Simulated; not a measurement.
# Charge state 0 of H_i (6-fold void) in Na3ScF6 (P2_1/c), part 2 of 2

How does the lattice of Na3ScF6 (P2_1/c) respond to H_i (6-fold void) at charge 0, and which states lie at the filling edge? The model is a cell of 80 host atoms with 1 H put in.

Plane-wave PAW DFT, LDA; relaxation and single points of a defect supercell.

So far: The structure; Relaxation, LDA.

### Step 2. Relaxation, LDA (continued)

Level of this step: plane-wave PAW DFT, LDA; relaxation of all atoms of a defect supercell.

The steps of the relaxation:

| step | energy less that of the first step (eV) | largest force component (eV/Å) |
| --- | --- | --- |
| 1 | 0.0000 | 1.5266 |
| 2 | -0.6190 | 0.8805 |
| 3 | -0.9037 | 0.1816 |
| 4 | -0.9711 | 0.1117 |
| 5 | -1.0042 | 0.0747 |
| 6 | -1.0071 | 0.0874 |
| 7 | -1.0137 | 0.0751 |
| 8 | -1.0165 | 0.0305 |
| 9 | -1.0182 | 0.0236 |
| 10 | -1.0192 | 0.0175 |
| 11 | -1.0197 | 0.0143 |
| 12 | -1.0206 | 0.0079 |
| 13 | -1.0206 | 0.0079 |
| 14 | -1.0209 | 0.0098 |

The atoms that moved most (Å, from the sites as typed, ahead of the random displacement, the mean shift of all atoms taken out):

```csv
atom,dx,dy,dz,length
H81,-0.551,0.016,0.574,0.796
F41,-0.135,0.152,-0.229,0.306
F57,0.179,0.196,-0.130,0.296
Na14,-0.052,-0.066,0.230,0.245
F33,0.097,-0.092,0.160,0.208
F54,0.044,-0.092,-0.149,0.180
F49,0.106,0.104,-0.060,0.160
F60,0.064,0.080,-0.067,0.122
```

The largest force component ends at 0.0098 eV/Å, within the tolerance of 0.01 eV/Å. The energy fell by 1.02 eV, counted from the randomly displaced start.

Neighbours of H81 at the end:

```
atom  distance (Å)
 F41         1.944
 F33         1.980
Na14         2.235
 F57         2.262
 Na6         2.361
Na22         2.450
Sc27         2.496
 F73         2.706
```

### Step 3. Levels and charges at this geometry

This run also reports how far each state near the gap is spread, and the spin density at the nuclei.

Input file q0_M1.point/input.yaml:

```yaml
crystal:
  checkpoint: "../q0_M1.relax_smeared.run"
  host: checkpoint
basis:
  ecutwfc: 420
  xc_grid: 2
hamiltonian:
  xc: lda
kpoints:
  mp_grid: { grid: [1, 1, 1] }
magnetization:
  spin_polarized: true
  initial_magnetization: 1
  spin_locking: { lock_magnetization: hard }
scf:
  occupations: { method: fermi_dirac, width: 0.01 }
  max_iter: 80
output:
  forces: true
  eigenvalues: true
  charged_corrections:
    epsilon: [2.12, 2.1, 2.11]
    static_epsilon: [[7.51, 0.0, -5.63], [0.0, 7.03, 0.0], [-5.63, 0.0, 29.1]]
    defect_position: [0.24675, 0.2619, 0.075462]
  eigenstates: { localisation: true }
  populations: true
  efg: {}
  band_densities: [{ bands: [v1, v1] }, { bands: [c1, c1] }]
  write_density: true
  write_potential: true
  volumetric_format: npy
checkpoint:
  write: "../q0_M1.point.run"
  compress: false
  write_wavefunctions: false
  write_every: 100000
```

Started as:

```sh
> dft run input.yaml --threads 4 --pin off --max-ram 7536MiB --backend cpu --events-out ev --progress --plain --runs-dir out
```

Numbers of over 12 decimals in the logs are rounded to 6 here.

The log of the run:

```text
[...]
crystal.checkpoint: the structure is that of <dir>, a `relax` run, at its step 14: its result, under lda at a charge of 0 e; 81 atoms read, 1 with a starting moment; this run starts in the magnetic order that was found there; [...]
[...]
Crystal: 81 atoms, lattice volume = 970.464 Å³
Basis set: ecut = 420 eV, 18977 PW (Γ), exchange–correlation on 200×144×200 points (8 copies of the dense FFT grid, shifted against one another)
Bands: 402, of which v1, the nominal top of the filled ones, is band 321 counted from 1 (320 counted from 0)
Symmetry: 1 space group operations
[...]
k-points: 1
[...]
Starting moments: Σ|m| = 1 μB on 1 of 81 sites
[...]
SCF iter   1: F=—  HF=-90230.892540 eV  |F-HF|=—  |Δ(HF+E_count)|=         —  Δρ=8.87e-2 (↑8.79e-2 ↓8.87e-2)  dr2=2.52e2  dr2_m=7.29e-2  M=1.000 μB ∫|m|=1.014 μB  β_m=0.30  ethr=3.10e-3  ⟨swp⟩=5.0  Hψ=2675  notcnv=0  defer=26
[...]
SCF iter  12: F=-90153.135334 eV  HF=-90153.135334 eV  |F-HF|=4.03e-8  |Δ(HF+E_count)|=   7.55e-9  Δρ=1.46e-6 (↑1.42e-6 ↓1.46e-6)  dr2=6.48e-8  dr2_m=6.00e-11  M=1.000 μB ∫|m|=1.024 μB  ethr=1.56e-11  ⟨swp⟩=14.0  Hψ=5660  notcnv=0
SCF 1 converged in 12 iterations: F = -90153.135334 eV  dr2 = 6.48e-8
[...]
SCF converged after 12 iterations
[...]
Magnetization: 1.0000 μB (321.0000 up, 320.0000 down)
Absolute magnetization: 1.0248 μB (∫|ρ↑−ρ↓|, with the PAW one-centre terms)
[...]
Per-site moments (μB) at R_I (Å): [(6.454023270219156e-5, 0.917415), (0.00105703, 0.900046), (1.2109170099895919e-5, 0.918270), [... 78 left out ...]
Free energy (F): -90153.135334 eV
[...]
Internal energy: -90153.135334 eV  (E = F + TS)
E sigma→0 (E₀):  -90153.135334 eV
Fermi energy:    5.196397 (↑ 6.335141, ↓ 3.762527) eV
[...]
--- Forces (eV/Å), atoms counted from 1 ---
  atom   1  Na    -0.00028323     0.00033717    -0.00287103
  atom   2  Na     0.00082877     0.00018601     0.00056620
  [... 3 atoms left out ...]
  atom   6  Na     0.00145051    -0.00123009     0.00290205
  [... 7 atoms left out ...]
  atom  14  Na    -0.00345301    -0.00092343    -0.00506380
  [... 7 atoms left out ...]
  atom  22  Na     0.00040370    -0.00285185    -0.00057288
  [... 4 atoms left out ...]
  atom  27  Sc    -0.00975169     0.00422491     0.00182979
  [... 5 atoms left out ...]
  atom  33  F     -0.00072980    -0.00018044    -0.00093388
  [... 7 atoms left out ...]
  atom  41  F      0.00085741    -0.00195652     0.00009926
  [... 15 atoms left out ...]
  atom  57  F      0.00419713     0.00049865     0.00177890
  [... 15 atoms left out ...]
  atom  73  F      0.00096009     0.00224803    -0.00020292
  [... 5 atoms left out ...]
  atom  79  F      0.00004927     0.00010962    -0.00155419
  [... 1 atom left out ...]
  atom  81  H     -0.00144173    -0.00082689     0.00372396
  max |Σ_I F_I| component: 1.79e-5 eV/Å
--- PAW observables at the nuclei: V_zz in 10²¹ V/m², potentials from the cell's mean, atoms counted from 1 ---
  [... 10 lines on atoms farther from the defect left out ...]
  atom   6  Na V_zz =    -0.821920   η = 0.7227   by run symmetry: allowed
            electrostatic potential = -976.969404 V   contact ρ = 5836.467832 e/Å³   contact ρ_s (e/Å³): all electrons +0.077848, valence +0.077442
  [... 14 lines on atoms farther from the defect left out ...]
  atom  14  Na V_zz =    -0.815150   η = 0.8219   by run symmetry: allowed
[...]
atom  22  Na V_zz =    -0.718958   η = 0.4361   by run symmetry: allowed
[...]
atom  27  Sc V_zz =    +2.035946   η = 0.4845   by run symmetry: allowed
[...]
atom  33  F  V_zz =    -2.013937   η = 0.9305   by run symmetry: allowed
[...]
atom  41  F  V_zz =    -2.229609   η = 0.4464   by run symmetry: allowed
[...]
atom  57  F  V_zz =    +1.584038   η = 0.1648   by run symmetry: allowed
[...]
atom  73  F  V_zz =    +1.586851   η = 0.9262   by run symmetry: allowed
[...]
atom  79  F  V_zz =    +1.628878   η = 0.4805   by run symmetry: allowed
[...]
atom  81  H  V_zz =    +0.186515   η = 0.5084   by run symmetry: allowed
[...]
--- Band table (eV) ---
[...]
--- Löwdin populations: 81 sites ---
  site symbol       q [e]    m [muB]
     0     Na      8.2223     0.0012
     1     Na      8.2213     0.0022
  [... 3 atoms left out ...]
     5     Na      8.2304     0.0099
  [... 7 atoms left out ...]
    13     Na      8.2323     0.0154
  [... 7 atoms left out ...]
    21     Na      8.2293     0.0077
  [... 4 atoms left out ...]
    26     Sc      9.7140     0.0166
  [... 5 atoms left out ...]
    32      F      7.5489     0.0595
  [... 7 atoms left out ...]
    40      F      7.5543     0.0790
  [... 15 atoms left out ...]
    56      F      7.5613     0.0360
  [... 15 atoms left out ...]
    72      F      7.5680     0.0062
  [... 5 atoms left out ...]
    78      F      7.5752     0.0005
  [... 1 atom left out ...]
    80      H      1.0174     0.7319
  spilling = 0.002628 (of n_electrons = 641.000000)
--- Band densities, each state counted as filled ---
  window                                       electrons  max residual (eV)  cut levels
  bands: [v1, v1]                    1.000000 + 1.000000             1.4e-4           0
  bands: [c1, c1]                    1.000000 + 1.000000             2.8e-4           0
```

Run time: 50 s. Hardware: 4 threads of Arm Neoverse V1, shared host; peak memory 2.4 GiB.

States next to the filling edge at the first k-point, on the run's own zero (eigenstates.tsv). The participation number counts the atoms that a state is spread over, of 81; bands count from 0.

```
spin  band  energy (eV)  occupation  participation  largest share on  share
down   314        1.222        1.00           27.5               F42   0.08
down   315        1.232        1.00           13.5               F47   0.15
down   316        1.245        1.00           27.8               F36   0.09
down   317        1.252        1.00           17.4               F35   0.14
down   318        1.264        1.00           12.4               F77   0.16
down   319        1.298        1.00           22.8               F51   0.13
down   320        6.226        0.00            2.7               H81   0.59
down   321        8.533        0.00           40.6              Sc27   0.11
down   322        8.676        0.00            2.2              Sc27   0.67
down   323        8.701        0.00            2.1              Sc32   0.68
down   324        8.710        0.00            8.1              Sc25   0.21
  up   315        1.228        1.00           19.7               F47   0.13
  up   316        1.236        1.00           24.5               F36   0.11
  up   317        1.242        1.00           18.7               F77   0.13
  up   318        1.248        1.00           16.3               F35   0.16
  up   319        1.292        1.00           25.3               F51   0.11
  up   320        4.167        1.00            2.7               H81   0.57
  up   321        8.504        0.00           58.5              Sc27   0.07
  up   322        8.661        0.00            2.1              Sc27   0.68
  up   323        8.698        0.00            7.5              Sc27   0.22
  up   324        8.699        0.00            3.6              Sc32   0.50
  up   325        8.713        0.00            5.3              Sc26   0.34
```

Under LDA at the zone centre alone, the highest filled state is spin up, spread over 3 of 81 atoms, and the lowest empty one, 2.06 eV above it, is spin down, spread over 3 of 81 atoms.

Valence electrons by atom (Löwdin), nearest atoms first, with the excess over far atoms of the same element, which can also hold differences between inequivalent host sites (the log counts sites from 0):

```csv
atom,distance from the centre (Å),electrons,excess
H81,0.80,1.017,-
F73,1.92,7.568,-0.002
Na22,1.98,8.229,0.009
Na6,2.05,8.230,0.010
F57,2.10,7.561,-0.009
F33,2.13,7.549,-0.022
F41,2.22,7.554,-0.016
Sc27,2.67,9.714,0.006
```

The largest moments in the atoms' spheres: H81 0.54, F41 0.08, F33 0.07, F57 0.04, F73 0.01, F71 0.01 μB.

Isotropic hyperfine couplings from the contact spin densities (Fermi contact term with core polarisation, no dipolar part), the largest:

```csv
atom,isotope,distance from the centre (Å),contact spin density (e/Å³),A (MHz)
H81,1H,0.80,1.84,1219.2
F41,19F,2.22,0.792,494.1
F33,19F,2.13,0.790,492.3
F57,19F,2.10,0.318,198.4
F73,19F,1.92,0.0903,56.3
Na14,23Na,2.90,0.171,30.1
F71,19F,3.41,0.0477,29.7
F49,19F,3.14,0.0382,23.8
F65,19F,3.92,0.0232,14.5
Na6,23Na,2.05,0.0778,13.6
```

Spin density in the ac plane at fractional y = 0.262, through the centre, with atoms of Na and Sc and F and H within 0.45 Å of it.

Ten even steps from '0' (0.00 e/Å³) to '9' (0.68 e/Å³), each cell a mean:
```
00000000011000000000000000000000000000000
00000000000000000000000000000000000000000
00000000000000000000000000000000000000000
00000000000000000000000000000000000000000
00000000000000000000000000000000000000000
00000000000000000000000000000000000000000
00000000000000000000000000000000000000000
00000000000000000000000000000000000000000
00000000000000000000000000000000000000000
00000000000000000000000000000000000000000
00000000000000000000000000000000000000000
00000000000000000000000000000000000000000
00000000000000000000000000000000000000000
00000000000000000000000000000000000000000
00000000000000000000000000000000000000000
00000000000000000000000000000000000000000
00000000000000000000000000000000000000000
00000000000000000000000000000000000000000
00000000000000000000000000000000000000000
00000000000000000000000000000000000000000
00000000000000000000000000000000000000000
00000000000133100000000000000000000000000
00000000014983000000000000000000000000000
00000000025520000000000000000000000000000
```
Columns run along a (14.4 Å), rows up along c (14.4 Å). Atoms in or near the plane, at fractional coordinates: Na at (0.35, 0.36), Na at (0.85, 0.86), Na at (0.15, 0.64), Na at (0.65, 0.14), Na at (0.25, 0.50), Na at (0.75, 0.00), Sc at (0.00, 0.75), Sc at (0.50, 0.25), F at (0.10, 0.51), F at (0.60, 0.01), F at (0.11, 0.26), F at (0.62, 0.77), F at (0.38, 0.73), F at (0.88, 0.23) and more.

Electrostatic potential energy in the ac plane at fractional y = 0.262, through the centre, with atoms of Na and Sc and F and H within 0.45 Å of it. With pseudopotentials it is smooth inside the atoms' cores, unlike the true potential.

Values in eV, 13 rows by 16 columns, each cell a mean:
```
 10   9   9   9   9   8   9  10   0 -14   5 -16  -3   7   4   8
  5   2   7  10   4 -17   6   8   8   9   3   6   5 -25 -15   7
-33 -10   8   9   3   5   5   8   9  -3 -20   7  -4 -15   6  -6
-20   5   0  -8   6 -11 -21   9   9   4   8   8   8   9   1 -32
  7   1 -34  -6   8  -7   6   9   8   8   2   1  10   9   3   2
  9   4   4   6 -10   2   4   4   9  10   8   9  10   9   9  10
  6 -14   4 -23 -24   6   4   8  10  10   9  10  10   9  10  10
  0   1   6   1   7  -2  -9   7   9   8   8  10   9  -3   7   8
  9   6 -11   7  -1 -35  -5   5 -10  -5   8  10  -3  -8   7   7
  9  -4  -2   8   3   4   5 -26 -38  -1   8   5   7   4 -10   8
  8   8   7   4   9   8  -1 -17   0   5 -24 -13   7 -22  -7   9
  9   9   4   7   6   5   7   8   8  -3 -14   6   6   5   9   8
 10  10   9   7 -12   7   9  10   9   1   6  -6 -31   3   3   6
```
Columns run along a (14.4 Å; values clipped at the 3rd and 97th percentile), rows up along c (14.4 Å). Atoms in or near the plane, at fractional coordinates: Na at (0.35, 0.36), Na at (0.85, 0.86), Na at (0.15, 0.64), Na at (0.65, 0.14), Na at (0.25, 0.50), Na at (0.75, 0.00), Sc at (0.00, 0.75), Sc at (0.50, 0.25), F at (0.10, 0.51), F at (0.60, 0.01), F at (0.11, 0.26), F at (0.62, 0.77), F at (0.38, 0.73), F at (0.88, 0.23) and more.

Valence density in the ac plane at fractional y = 0.262, through the centre, with atoms of Na and Sc and F and H within 0.45 Å of it. It is the smooth field of the valence electrons, not physical close to the nuclei.

Values in units of 1e0 e/Å³, 13 rows by 16 columns, each cell a mean:
```
0.0 0.0 0.1 0.1 0.1 0.2 0.2 0.1 0.9 2.5 0.3 3.2 1.4 0.1 0.3 0.1
0.1 0.2 0.1 0.0 0.7 2.8 0.4 0.1 0.3 0.1 0.6 0.4 0.2 7.0 2.8 0.1
3.8 0.8 0.1 0.1 0.7 0.4 0.4 0.2 0.1 1.4 3.4 0.3 0.8 3.5 0.2 0.9
2.5 0.2 0.8 1.5 0.1 2.9 4.2 0.2 0.1 0.6 0.2 0.3 0.1 0.1 0.3 3.4
0.2 0.5 7.7 1.8 0.3 1.8 0.4 0.1 0.1 0.1 0.8 0.9 0.1 0.1 0.2 0.3
0.0 0.3 0.3 0.2 2.2 0.3 0.6 0.8 0.1 0.1 0.3 0.1 0.0 0.1 0.1 0.1
0.4 2.5 0.5 5.0 6.7 0.2 0.7 0.2 0.0 0.0 0.1 0.1 0.0 0.0 0.1 0.0
1.0 0.9 0.1 0.5 0.1 1.1 1.7 0.1 0.1 0.1 0.2 0.1 0.1 1.3 0.4 0.1
0.1 0.4 2.2 0.4 0.7 9.1 1.7 0.2 1.1 0.5 0.1 0.1 1.3 1.9 0.2 0.1
0.1 1.5 1.3 0.1 0.3 0.2 0.1 3.0 4.7 0.4 0.1 0.2 0.2 0.6 2.3 0.3
0.1 0.1 0.3 0.7 0.1 0.1 0.3 1.6 0.5 0.2 5.8 2.2 0.3 4.2 2.4 0.1
0.1 0.1 0.7 0.3 0.2 0.2 0.1 0.1 0.1 0.8 3.2 0.1 0.3 0.3 0.1 0.3
0.0 0.1 0.1 0.1 0.5 0.1 0.0 0.0 0.1 0.7 0.4 2.2 7.5 0.4 0.8 0.5
```
Columns run along a (14.4 Å), rows up along c (14.4 Å). Atoms in or near the plane, at fractional coordinates: Na at (0.35, 0.36), Na at (0.85, 0.86), Na at (0.15, 0.64), Na at (0.65, 0.14), Na at (0.25, 0.50), Na at (0.75, 0.00), Sc at (0.00, 0.75), Sc at (0.50, 0.25), F at (0.10, 0.51), F at (0.60, 0.01), F at (0.11, 0.26), F at (0.62, 0.77), F at (0.38, 0.73), F at (0.88, 0.23) and more.

From the caveats of place-levels on the LDA run of this state at the zone centre alone, each cut to its opening words:

- charge 0 (1 μB): its only k-point is the zone centre, where a defect's energies can be off by tenths of an eV or more
- charge 0 (1 μB): its displacements don't fall off away from the defect: farther atoms stand 0.042 Å off the host's places
- charge 0 (1 μB): it set out from the moments of a save, which an earlier run chose
- charge 0 (1 μB): flagged: stability check not made

### Step 4. What came out

* charge: 0
* total moment: 1.00 μB, locked in the input
* energy gained in the first finished relaxation of this state as set up: 1.02 eV, from the start as set up
* largest displacement from the places given at the start: 0.80 Å
* neighbours of H81: F 1.94, F 1.98, Na 2.23, F 2.26, Na 2.36, Na 2.45, Sc 2.50 Å
* highest filled state at the first k-point: spin up, spread over 3 of 81 atoms
* lowest empty state at the first k-point: 2.06 eV above it, spin down, spread over 3 of 81 atoms
* largest moment in an atom's sphere: 0.54 μB on H81
* largest contact hyperfine coupling: 1219 MHz (1H, H81)

What this shows: At charge 0 the cell relaxes by 1.02 eV from its start (a figure that depends in part on that start) in its first finished relaxation; after the last one (LDA) atoms stand up to 0.80 Å from the places given at the start; at the first k-point the highest filled state is spread over 3 of 81 atoms and the lowest empty one lies 2.06 eV above it. place-levels (LDA) holds charge 0 at 1 μB, and puts (0/−1) at 4.02 eV above the valence top, with a gap of 7.12 eV. The energy fell by 1.021 eV from the randomly displaced start; against the sites as typed, H81 ends farthest off, by 0.80 Å, once the mean shift is taken out. H81 ends 0.80 Å from where it was put, so the defect's name tells the start alone. What this leaves open: sampling at the zone centre alone can move energies of charged and open-shell states by tenths of an eV or more in cells of this size; LDA makes the gap too small and tends to spread out bound carriers.

[Logs are printed without paths, hosts, clocks, repeated set-up lines and the standing remarks that a program may print on its own settings, such as how far it seeks lower states.]

[Hosts, paths, dates, database ids (printed as entryN), source tags and the programs' standing remarks are cut or masked in the printed files.]

[A defect's name tells the site on which it was built; relaxed atoms can leave that site.]

[For some hosts the program warned that the k-mesh of the response run may be too coarse for force constants and the static dielectric constant; such warnings are not shown here.]
